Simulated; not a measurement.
## Sr3SnO (Pm-3m): relaxing the cell for a phonon run

Wanted: the relaxed cell of Sr3SnO (Pm-3m).

Method: DFT PBEsol, scalar-relativistic, plane waves, PAW; PAW set soft_1.

**Measured values to reproduce.**

For Sr3SnO, cubic antiperovskite (literature experimental value), “Unusual Valence State in the Antiperovskites Sr3SnO and Sr3PbO Revealed by X-ray Photoelectron Spectroscopy” (2019, arxiv:1909.12270) quotes earlier work: lattice constant a (cubic lattice constant) 5.139 Å [Cited experimental value used as DFT input; measurement temperature not given].

Most raw output is cut from this account.

## (1) Set-up

The structure is cubic, space group Pm-3m (No. 221). The conventional cell has a = 5.120 Å, b = 5.120 Å, c = 5.120 Å, α = 90.00°, β = 90.00°, γ = 90.00°. Nearest to Sr lie 2 O at 2.56 Å. Nearest to Sn lie 12 Sr at 3.62 Å. O has 6 Sr at 2.56 Å nearest. Farther neighbours and most contacts between anions are not listed.

## (2) Probe on a coarse mesh

A quick single point on a coarse mesh tells whether the cell has a gap and how far it is from rest, which sets the k mesh and smearing that follow.

Input file input.yaml:

```yaml
crystal:
  lattice:
    - [5.12, 0.0, 0.0]
    - [0.0, 5.12, 0.0]
    - [0.0, 0.0, 5.12]
  atoms:
    - { symbol: Sr, position: [0.0, 0.5, 0.5] }
    - { symbol: Sr, position: [0.5, 0.0, 0.5] }
    - { symbol: Sr, position: [0.5, 0.5, 0.0] }
    - { symbol: Sn, position: [0.0, 0.0, 0.0] }
    - { symbol: O, position: [0.5, 0.5, 0.5] }
kpoints:
  mp_grid: { grid: [4, 4, 4] }
hamiltonian:
  xc: pbesol
  pseudopotentials: { kind: paw, paw: { folder: soft_1 }, xc_functional: pbe }
scf:
  occupations: { method: gaussian, width: 0.1 }
output:
  forces: true
  stress: true
  eigenvalues: true
```

The run is started by

```
> dft run input.yaml --threads 4 --pin off --max-ram 10240MiB --backend cpu --events-out ev --progress --plain --runs-dir out
```

Elapsed: 0.87 s, on 4 threads of Arm Neoverse V2, shared host; peak memory 0.41 GiB.

This step gave:

| Item | Value |
| --- | --- |
| pressure | -0.8283 GPa |
| volume per atom | 26.84 Å³ |
| gap on the k-mesh | 0 eV |

The coarse mesh shows no gap and a pressure of -0.8 GPa.

## (3) Relaxation

Harmonic phonons are second derivatives at a point where the forces vanish, and they are wanted at zero stress, so atoms and cell are relaxed first.

input.yaml, as its differences from that of step 2:

```diff
@@ -12,3 +12,3 @@
 kpoints:
-  mp_grid: { grid: [4, 4, 4] }
+  mp_grid: { grid: [8, 8, 8] }
 hamiltonian:
@@ -22 +22,6 @@
   eigenvalues: true
+relax:
+  adjacent_minimum: "off"
+  f_tol: 0.005
+  max_steps: 80
+  cell: { stress_tol: 0.05 }
```

Elapsed: 8.8 s, on 4 threads; peak memory 0.5 GiB; 34 s of CPU time.

Step by step:

| step | energy less that of the first step (eV) | largest force component (eV/Å) | pressure (GPa) | volume (Å³) |
| --- | --- | --- | --- | --- |
| 1 | 0.0000 | 0.0000 | -0.77 | 134.22 |
| 2 | -0.0049 | 0.0000 | 0.46 | 130.88 |
| 3 | -0.0061 | 0.0000 | -0.01 | 132.10 |
| 4* | -0.0053 | 0.0000 | -0.02 | 132.10 |

Relaxation steps marked * repeat the geometry before them on a plane-wave basis chosen anew for their cell, so energy and pressure can jump there.

Forces are held to the 48 operations that the run works with; a distortion that breaks them can't arise in this run.

| conventional cell, symmetrised | before | after | change |
| --- | --- | --- | --- |
| a (Å) | 5.120 | 5.093 | -0.5 % |
| b (Å) | 5.120 | 5.093 | -0.5 % |
| c (Å) | 5.120 | 5.093 | -0.5 % |
| volume (Å³/atom) | 26.84 | 26.42 | -1.6 % |

Final coordinates:

```cif
data_structure
_symmetry_space_group_name_H-M 'P 1'
_symmetry_Int_Tables_number 1
_cell_length_a 5.0929
_cell_length_b 5.0929
_cell_length_c 5.0929
_cell_angle_alpha 90.000
_cell_angle_beta 90.000
_cell_angle_gamma 90.000
_cell_volume 132.10
loop_
_atom_site_label
_atom_site_type_symbol
_atom_site_fract_x
_atom_site_fract_y
_atom_site_fract_z
_atom_site_occupancy
Sr1 Sr 0.00000 0.50000 0.50000 1
Sr2 Sr 0.50000 0.00000 0.50000 1
Sr3 Sr 0.50000 0.50000 0.00000 1
Sn4 Sn 0.00000 0.00000 0.00000 1
O5 O 0.50000 0.50000 0.50000 1
```

Numbers from this step:

| Item | Value |
| --- | --- |
| pressure | -0.02218 GPa |
| volume per atom | 26.42 Å³ |

In this step the volume went from 26.84 to 26.42 Å³/atom.

## (4) Tight relaxation

Phonons need a cell at rest on their own settings, so the relaxation is repeated with tight tolerances on forces and stress on the k mesh and occupations of the first response run.

input.yaml, the sections that differ from step 3:

```yaml
crystal:
  lattice:
    - [5.0929212802, 0.0, 0.0]
    - [0.0, 5.0929212802, 0.0]
    - [0.0, 0.0, 5.0929212802]
  atoms:
    - { symbol: Sr, position: [0.0, 0.5, 0.5] }
    - { symbol: Sr, position: [0.5, 0.0, 0.5] }
    - { symbol: Sr, position: [0.5, 0.5, 0.0] }
    - { symbol: Sn, position: [0.0, 0.0, 0.0] }
    - { symbol: O, position: [0.5, 0.5, 0.5] }
scf:
  occupations: { method: methfessel_paxton, width: 0.2 }
relax:
  adjacent_minimum: "off"
  f_tol: 0.001
  max_steps: 60
  cell: { stress_tol: 0.01 }
# kpoints, hamiltonian, output: as in step 3
```

It took 8.4 s on 4 threads; peak memory 0.5 GiB; 32 s of CPU time.

Little changed from the start: no atom moved by 0.005 Å and no cell edge by 0.1 %.

Numbers from this step:

```
pressure        : -3.47e-4 GPa
volume per atom : 26.41 Å³
```

The forces vanish by symmetry and the pressure is 0.000 GPa, within the tolerances set. The cell now holds 26.41 Å³/atom.

## (5) Summary of results

| Item | Value |
| --- | --- |
| space group after relaxation (within 0.01 Å) | Pm-3m |
| lattice constant a | 5.092 Å |
| lattice constant b | 5.092 Å |
| lattice constant c | 5.092 Å |
| volume per atom | 26.4 Å³ |

**Reading.** The forces vanish by symmetry and the pressure is 0.000 GPa, within the tolerances set. The cell now holds 26.41 Å³/atom. The relaxation keeps the symmetry of its start, so it says nothing on stability against lower symmetry. Spin-orbit coupling is left out, which can matter for the heavy elements here. The PAW files were made for PBE and serve the other functionals too.

Calculation against experiment:

| quantity | measured | PBEsol, PAW; PAW set soft_1 |
| --- | --- | --- |
| lattice constant a (Å) | 5.139 | 5.092 (-0.9 %) |

Measured values from arxiv:1909.12270 (2019).

How well it matches: The lattice constant a is off by -0.9 %: fair agreement. The grades are ours: good and fair within 0.7 and 1.5 % for the lattice constant a. For lattice constants the calculation has a static lattice, without zero-point motion or thermal expansion.

[Logs are printed without paths, hosts, clocks, repeated set-up lines and the standing remarks that a program may print on its own settings, such as how far it seeks lower states.]

[Hosts, paths, dates, database ids (printed as entryN), source tags and the programs' standing remarks are cut or masked in the printed files.]
